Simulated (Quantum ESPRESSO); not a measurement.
# Simulated XPS, UPS and emission spectra of TlBr, part 12 of 17

Aim: the valence spectrum of TlBr from He I to hard X-rays, and which orbitals make each feature.

Quantum ESPRESSO 7.5; DFT, PBE, plane waves, ultrasoft GBRV pseudopotentials, scalar-relativistic (the session's first sound run).

So far. Step 6 (With spin–orbit coupling: self-consistent run): The run ends at a pressure of 1.04 GPa. Step 10 (A coarser DOS mesh: self-consistent run): The run ends at a pressure of 0.52 GPa.

### Step 13. Other settings: self-consistent run: diagonalization = "paro"

This step: DFT, PBE, plane waves, ultrasoft GBRV pseudopotentials, scalar-relativistic; changed: diagonalization = "paro" (Quantum ESPRESSO 7.5).

Some settings are changed to see whether the read-outs move.

scf.in

```
&control
  calculation = 'scf'
  prefix = 'pes'
  outdir = './tmp'
  pseudo_dir = './pp'
  tprnfor = .true.
  tstress = .true.
/
&system
  ibrav = 0
  nat = 2
  ntyp = 2
  ecutwfc = 40.0
  ecutrho = 200.0
  occupations = 'smearing'
  nbnd = 18
  smearing = 'fd'
  degauss = 0.00147
/
&electrons
  conv_thr = 1.2e-08
  mixing_beta = 0.5
  electron_maxstep = 120
  diagonalization = 'paro'
/
ATOMIC_SPECIES
Tl 204.3800 tl_pbe_v1.2.uspp.F.UPF
Br 79.9040 br_pbe_v1.4.uspp.F.UPF
CELL_PARAMETERS angstrom
 3.980000000 0.000000000 0.000000000
 0.000000000 3.980000000 0.000000000
 0.000000000 0.000000000 3.980000000
ATOMIC_POSITIONS crystal
Tl 0.000000000 0.000000000 0.000000000
Br 0.500000000 0.500000000 0.500000000
K_POINTS automatic
8 8 8 0 0 0
```

The run is started by

```bash
$ OMP_NUM_THREADS=1 mpirun -n 4 pw.x -nk 4 -in scf.in > scf.out
```

What it wrote:

```text
[banner, memory and clock lines left out]
Program PWSCF v.7.5 starts

          URL

     Message from routine setup:
     using ibrav=0 with symmetry is DISCOURAGED, use correct ibrav instead

     G-vector sticks info

     bravais-lattice index     =            0
     lattice parameter (alat)  =       7.5211  a.u.
     unit-cell volume          =     425.4473 (a.u.)^3
     number of atoms/cell      =            2
     number of atomic types    =            2
     number of electrons       =        20.00
     number of Kohn-Sham states=           18
     kinetic-energy cutoff     =      40.0000  Ry
     charge density cutoff     =     200.0000  Ry
     scf convergence threshold =      1.2E-08
     mixing beta               =       0.5000
     number of iterations used =            8  plain     mixing
     Exchange-correlation=  SLA  PW   PBX  PBC
                           (   1   4   3   4   0   0   0)

     celldm(1)=   7.521110  celldm(2)=   0.000000  celldm(3)=   0.000000
     celldm(4)=   0.000000  celldm(5)=   0.000000  celldm(6)=   0.000000

     crystal axes: (cart. coord. in units of alat)
               a(1) = (   1.000000   0.000000   0.000000 )
               a(2) = (   0.000000   1.000000   0.000000 )
               a(3) = (   0.000000   0.000000   1.000000 )

     reciprocal axes: (cart. coord. in units 2 pi/alat)
               b(1) = (  1.000000  0.000000  0.000000 )
               b(2) = (  0.000000  1.000000  0.000000 )
               b(3) = (  0.000000  0.000000  1.000000 )

     PseudoPot. # 1 for Tl read from file:
     ./pp/tl_pbe_v1.2.uspp.F.UPF
     Pseudo is Ultrasoft + core correction, Zval = 13.0
     Generated by new atomic code, or converted to UPF format
     Using radial grid of  899 points,  6 beta functions with:
                l(1) =   0
                l(2) =   0
                l(3) =   1
                l(4) =   1
                l(5) =   2
                l(6) =   2
     Q(r) pseudized with  6 coefficients,  rinner =    1.100   1.100   1.100
                                                       1.100   1.100

     PseudoPot. # 2 for Br read from file:
     ./pp/br_pbe_v1.4.uspp.F.UPF
     Pseudo is Ultrasoft + core correction, Zval =  7.0
     Generated by new atomic code, or converted to UPF format
     Using radial grid of  879 points,  6 beta functions with:
                l(1) =   0
                l(2) =   0
                l(3) =   1
                l(4) =   1
                l(5) =   2
                l(6) =   2
     Q(r) pseudized with  8 coefficients,  rinner =    1.100   1.100   1.100
                                                       1.100   1.100

     atomic species   valence    mass     pseudopotential
     Tl               13.00   204.38000     Tl( 1.00)
     Br                7.00    79.90400     Br( 1.00)

     48 Sym. Ops., with inversion, found

   Cartesian axes

     site n.     atom                  positions (alat units)
         1        Tl     tau(   1) = (   0.0000000   0.0000000   0.0000000  )
         2        Br     tau(   2) = (   0.5000000   0.5000000   0.5000000  )

     number of k points=    35  Fermi-Dirac smearing, width (Ry)=  0.0015
                       cart. coord. in units 2pi/alat
        k(    1) = (   0.0000000   0.0000000   0.0000000), wk =   0.0039062
        k(    2) = (   0.0000000   0.0000000   0.1250000), wk =   0.0234375
        k(    3) = (   0.0000000   0.0000000   0.2500000), wk =   0.0234375
        k(    4) = (   0.0000000   0.0000000   0.3750000), wk =   0.0234375
        k(    5) = (   0.0000000   0.0000000  -0.5000000), wk =   0.0117188
        k(    6) = (   0.0000000   0.1250000   0.1250000), wk =   0.0468750
        k(    7) = (   0.0000000   0.1250000   0.2500000), wk =   0.0937500
        k(    8) = (   0.0000000   0.1250000   0.3750000), wk =   0.0937500
        k(    9) = (   0.0000000   0.1250000  -0.5000000), wk =   0.0468750
        k(   10) = (   0.0000000   0.2500000   0.2500000), wk =   0.0468750
        k(   11) = (   0.0000000   0.2500000   0.3750000), wk =   0.0937500
        k(   12) = (   0.0000000   0.2500000  -0.5000000), wk =   0.0468750
        k(   13) = (   0.0000000   0.3750000   0.3750000), wk =   0.0468750
        k(   14) = (   0.0000000   0.3750000  -0.5000000), wk =   0.0468750
        k(   15) = (   0.0000000  -0.5000000  -0.5000000), wk =   0.0117188
        k(   16) = (   0.1250000   0.1250000   0.1250000), wk =   0.0312500
[...]
k(   28) = (   0.2500000   0.2500000  -0.5000000), wk =   0.0468750
        k(   29) = (   0.2500000   0.3750000   0.3750000), wk =   0.0937500
        k(   30) = (   0.2500000   0.3750000  -0.5000000), wk =   0.0937500
        k(   31) = (   0.2500000  -0.5000000  -0.5000000), wk =   0.0234375
        k(   32) = (   0.3750000   0.3750000   0.3750000), wk =   0.0312500
        k(   33) = (   0.3750000   0.3750000  -0.5000000), wk =   0.0468750
        k(   34) = (   0.3750000  -0.5000000  -0.5000000), wk =   0.0234375
        k(   35) = (  -0.5000000  -0.5000000  -0.5000000), wk =   0.0039062

     Dense  grid:    20341 G-vectors     FFT dimensions: (  36,  36,  36)

     Smooth grid:    14531 G-vectors     FFT dimensions: (  32,  32,  32)

     Check: negative core charge=   -0.000005

     Initial potential from superposition of free atoms

     starting charge      19.9951, renormalised to      20.0000

     negative rho (up, down):  5.272E-02 0.000E+00
     Starting wfcs are   13 randomized atomic wfcs +    5 random wfcs

     per-process dynamical memory:    32.4 Mb

     Self-consistent Calculation

     iteration #  1     ecut=    40.00 Ry     beta= 0.50
     ParO style diagonalization
     ethr =  1.00E-02,  avg # of iterations =  8.5

     Threshold (ethr) on eigenvalues was too large:
     Diagonalizing with lowered threshold

     ParO style diagonalization
     ethr =  2.83E-04,  avg # of iterations =  3.2

     negative rho (up, down):  5.250E-02 0.000E+00

     total energy              =    -191.91858122 Ry
     estimated scf accuracy    <       0.05642890 Ry

     iteration #  2     ecut=    40.00 Ry     beta= 0.50
     ParO style diagonalization
     ethr =  2.82E-04,  avg # of iterations =  5.7

     negative rho (up, down):  5.239E-02 0.000E+00

     total energy              =    -191.93267983 Ry
     estimated scf accuracy    <       0.00401340 Ry

     iteration #  3     ecut=    40.00 Ry     beta= 0.50
     ParO style diagonalization
     ethr =  2.01E-05,  avg # of iterations =  5.1

     negative rho (up, down):  5.208E-02 0.000E+00

     total energy              =    -191.93325706 Ry
     estimated scf accuracy    <       0.00048328 Ry

     iteration #  4     ecut=    40.00 Ry     beta= 0.50
     ParO style diagonalization
     ethr =  2.42E-06,  avg # of iterations =  4.8

     negative rho (up, down):  5.201E-02 0.000E+00

     total energy              =    -191.93329337 Ry
     estimated scf accuracy    <       0.00000610 Ry

     iteration #  5     ecut=    40.00 Ry     beta= 0.50
     ParO style diagonalization
     ethr =  3.05E-08,  avg # of iterations =  6.7

     negative rho (up, down):  5.197E-02 0.000E+00

     total energy              =    -191.93329524 Ry
     estimated scf accuracy    <       0.00000085 Ry

     iteration #  6     ecut=    40.00 Ry     beta= 0.50
     ParO style diagonalization
     ethr =  4.26E-09,  avg # of iterations =  5.8

     negative rho (up, down):  5.197E-02 0.000E+00

     total energy              =    -191.93329540 Ry
     estimated scf accuracy    <       0.00000003 Ry

     iteration #  7     ecut=    40.00 Ry     beta= 0.50
     ParO style diagonalization
     ethr =  1.51E-10,  avg # of iterations =  6.1

     negative rho (up, down):  5.197E-02 0.000E+00

     End of self-consistent calculation

          k = 0.0000 0.0000 0.0000 (  1839 PWs)   bands (ev):

    -8.4462  -4.8157  -4.8157  -4.6390  -4.6390  -4.6390   0.6365   3.9870
     3.9870   3.9870  12.3179  12.3179  12.5171  12.5171  12.5171  16.4456
    18.7658  18.7658

          k = 0.0000 0.0000 0.1250 (  1823 PWs)   bands (ev):

    -8.4134  -4.8140  -4.7964  -4.6475  -4.6475  -4.6377   0.5020   4.0537
     4.0537   4.0724  11.0558  12.2984  12.2984  12.4146  13.3995  17.3292
    18.5089  18.5089

          k = 0.0000 0.0000 0.2500 (  1815 PWs)   bands (ev):

    -8.3318  -4.8102  -4.7501  -4.6688  -4.6688  -4.6358   0.1838   4.2231
     4.2231   4.3686   9.3713  11.7764  11.7764  12.6915  14.8706  17.4005
    18.5468  18.5468

          k = 0.0000 0.0000 0.3750 (  1815 PWs)   bands (ev):

    -8.2464  -4.8067  -4.7058  -4.6899  -4.6899  -4.6338  -0.1237   4.4068
     4.4068   4.8869   7.8878  11.2653  11.2653  13.0772  16.2296  16.8581
    18.8525  19.1449

          k = 0.0000 0.0000-0.5000 (  1840 PWs)   bands (ev):

    -8.2098  -4.8056  -4.6992  -4.6992  -4.6882  -4.6332  -0.2478   4.4879
     4.4879   5.2866   7.1498  11.0560  11.0560  13.3064  15.7375  18.5038
    18.8688  19.8714

          k = 0.0000 0.1250 0.1250 (  1837 PWs)   bands (ev):

    -8.3828  -4.8040  -4.7854  -4.6547  -4.6481  -4.6453   0.4301   3.7092
     4.1137   4.4794  10.6817  11.3898  12.1576  12.9384  14.0418  17.0163
    17.7716  18.7866

          k = 0.0000 0.1250 0.2500 (  1818 PWs)   bands (ev):

    -8.3066  -4.7969  -4.7414  -4.6705  -4.6672  -4.6437   0.2255   3.6116
     4.2655   4.8226   9.2713  11.1892  11.7875  13.2599  15.2581  16.8197
    17.4408  18.2947

          k = 0.0000 0.1250 0.3750 (  1813 PWs)   bands (ev):

    -8.2273  -4.7928  -4.6964  -4.6876  -4.6854  -4.6413  -0.0100   3.8121
     4.4283   4.9915   8.1197  10.9303  11.3897  13.4702  16.5394  17.2146
    17.6224  17.8683

          k = 0.0000 0.1250-0.5000 (  1822 PWs)   bands (ev):

[...]
17.9935  18.3486

          k = 0.0000 0.2500 0.2500 (  1835 PWs)   bands (ev):

[...]
16.6908  19.2913

          k = 0.0000 0.2500 0.3750 (  1824 PWs)   bands (ev):

[...]
17.5047  18.4207

          k = 0.0000 0.2500-0.5000 (  1838 PWs)   bands (ev):

[...]
17.4230  17.7913

          k = 0.0000 0.3750 0.3750 (  1826 PWs)   bands (ev):

[...]
17.1465  18.1862

          k = 0.0000 0.3750-0.5000 (  1812 PWs)   bands (ev):

[...]
16.4403  18.3358

          k = 0.0000-0.5000-0.5000 (  1772 PWs)   bands (ev):

[...]
k = 0.1250 0.1250 0.1250 (  1833 PWs)   bands (ev):

[...]
k = 0.1250 0.1250 0.2500 (  1824 PWs)   bands (ev):

[...]
k = 0.1250 0.1250 0.3750 (  1824 PWs)   bands (ev):

[...]
k = 0.1250 0.1250-0.5000 (  1818 PWs)   bands (ev):

[...]
k = 0.1250 0.2500 0.2500 (  1826 PWs)   bands (ev):

[...]
k = 0.1250 0.2500 0.3750 (  1821 PWs)   bands (ev):

[...]
k = 0.1250 0.2500-0.5000 (  1806 PWs)   bands (ev):

[...]
k = 0.1250 0.3750 0.3750 (  1813 PWs)   bands (ev):

[...]
k = 0.1250 0.3750-0.5000 (  1802 PWs)   bands (ev):

[...]
k = 0.1250-0.5000-0.5000 (  1808 PWs)   bands (ev):

[...]
k = 0.2500 0.2500 0.2500 (  1824 PWs)   bands (ev):

[...]
k = 0.2500 0.2500 0.3750 (  1815 PWs)   bands (ev):

[...]
k = 0.2500 0.2500-0.5000 (  1800 PWs)   bands (ev):

[...]
19.7377  20.3515

          k = 0.2500 0.3750 0.3750 (  1812 PWs)   bands (ev):

[...]
19.4404  20.2191

          k = 0.2500 0.3750-0.5000 (  1810 PWs)   bands (ev):

[...]
20.1996  20.4015

          k = 0.2500-0.5000-0.5000 (  1800 PWs)   bands (ev):

[...]
19.9375  21.1945

          k = 0.3750 0.3750 0.3750 (  1814 PWs)   bands (ev):

    -7.9906  -4.7499  -4.7499  -4.7013  -4.6190  -4.6190   1.6613   3.3312
     3.3312   3.5530   8.1367   8.1367   9.2814  16.0817  16.9672  16.9672
    20.9842  21.5353

          k = 0.3750 0.3750-0.5000 (  1828 PWs)   bands (ev):

    -7.9649  -4.7624  -4.7483  -4.7237  -4.6187  -4.5966   1.9595   3.1962
     3.3321   3.5053   7.7855   8.1127   8.7652  16.4454  17.1236  17.5337
    21.6157  21.8176

          k = 0.3750-0.5000-0.5000 (  1820 PWs)   bands (ev):

    -7.9380  -4.7603  -4.7603  -4.7526  -4.6073  -4.5843   2.3275   3.1801
     3.1801   3.5198   7.8113   7.8113   7.9942  16.8920  17.8282  17.8282
    21.7904  22.0311

          k =-0.5000-0.5000-0.5000 (  1856 PWs)   bands (ev):

    -7.9091  -4.7741  -4.7741  -4.7741  -4.5842  -4.5842   2.5296   3.3727
     3.3727   3.3727   7.4341   7.4341   7.4341  18.1186  18.1186  18.1186
    21.5669  22.1346

     the Fermi energy is     5.8761 ev

!    total energy              =    -191.93329541 Ry
     estimated scf accuracy    <          8.9E-10 Ry
     smearing contrib. (-TS)   =      -0.00000000 Ry
     internal energy E=F+TS    =    -191.93329541 Ry

     The total energy is F=E-TS. E is the sum of the following terms:
     one-electron contribution =     -30.65412124 Ry
     hartree contribution      =      28.57388779 Ry
     xc contribution           =     -88.20806544 Ry
     ewald contribution        =    -101.64499653 Ry

     convergence has been achieved in   7 iterations

     negative rho (up, down):  5.197E-02 0.000E+00

     Forces acting on atoms (cartesian axes, Ry/au):

     atom    1 type  1   force =     0.00000000    0.00000000    0.00000000
     atom    2 type  2   force =     0.00000000    0.00000000    0.00000000

     Total force =     0.000000     Total SCF correction =     0.000000

     Computing stress (Cartesian axis) and pressure

     negative rho (up, down):  5.197E-02 0.000E+00
          total   stress  (Ry/bohr**3)                   (kbar)     P=        4.54
   0.00003086   0.00000000   0.00000000            4.54        0.00        0.00
   0.00000000   0.00003086   0.00000000            0.00        4.54        0.00
   0.00000000   0.00000000   0.00003086            0.00        0.00        4.54

     XML data file, charge density, pseudopotentials, collected wavefunctions

                                        0.00s GPU  (    1236 calls)
```

Wall time 8.9 s (4 MPI ranks of Arm Neoverse V1, shared host); 35 s of CPU time.

This step gave:

```
pressure : 0.454 GPa
```

Against step 2 (now other solver), the free energy stays within 0.05 meV an atom, the gap on the k-mesh stays at 1.86 eV and the pressure goes from 0.52 to 0.45 GPa. The two runs end at the same energy.

[end of part 12 of 17]

[Logs are printed without paths, hosts, clocks, repeated set-up lines and the standing remarks that a program may print on its own settings, such as how far it seeks lower states.]

[Hosts, paths, dates, database ids (printed as entryN), source tags and the programs' standing remarks are cut or masked in the printed files.]

[Maps of the electrostatic potential energy from the unnamed code leave out the sawtooth potential of an applied field or a dipole correction, so their vacuum need not be flat; work functions include it.]

[Peak lists hold at most the 14 tallest peaks of each spectrum; further lines can be left out.]
